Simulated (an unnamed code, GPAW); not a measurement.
# What a zero-field muon signal says of the site in NaMgF3

Positive muons stop in NaMgF3. The zero-field polarisation below is simulated for a site relaxed by PBE, from the dipoles of the nearest spin-1/2 nuclei alone.

Zero field, powder, muon with the nuclei of the cluster table alone, static positions. Muon polarisation, P(t) against time:

```csv
time (μs),"muon polarisation, P(t)"
0.0,1.000
0.5,0.573
1.0,0.124
1.5,0.405
2.0,0.638
2.5,0.324
3.0,0.170
3.5,0.354
4.0,0.259
4.5,0.0724
5.0,0.323
5.5,0.501
6.0,0.155
6.5,0.0219
7.0,0.454
7.5,0.584
8.0,0.158
8.5,0.0377
9.0,0.347
9.5,0.343
10.0,0.0638
10.5,0.0824
11.0,0.206
11.5,0.0771
12.0,0.0349
12.5,0.238
13.0,0.244
13.5,0.0499
14.0,0.104
14.5,0.263
15.0,0.135
```

**Question.** Which nuclei are coupled to the muon, and how far away are they?

The cluster is ¹⁹F at 1.15 Å, ¹⁹F at 1.18 Å and ¹⁹F at 2.28 Å. The muon's nearest atoms: F 1.15 Å, F 1.18 Å, Mg 2.06 Å, F 2.28 Å. Other geometries may fit nearly as well.

Measured cost of this study's runs, whether or not they are used above (Na4Mg4HF12, 21 atoms, k-mesh 2×2×2), on shared hosts:

| program | run | level | charge | cutoff | hardware | runs | wall time |
| --- | --- | --- | --- | --- | --- | --- | --- |
| unnamed code | relaxation of atoms | PBE | +1 | 420 eV | 4 threads of Arm Neoverse V2 | 2 | 16 to 36 s each |
| unnamed code | relaxation of atoms | PBE, spin-polarised | 0 | 420 eV | 4 threads of Arm Neoverse V2 | 2 | 32 to 36 s each |

[Logs are printed without paths, hosts, clocks, repeated set-up lines and the standing remarks that a program may print on its own settings, such as how far it seeks lower states.]

[Hosts, paths, dates, database ids (printed as entryN), source tags and the programs' standing remarks are cut or masked in the printed files.]
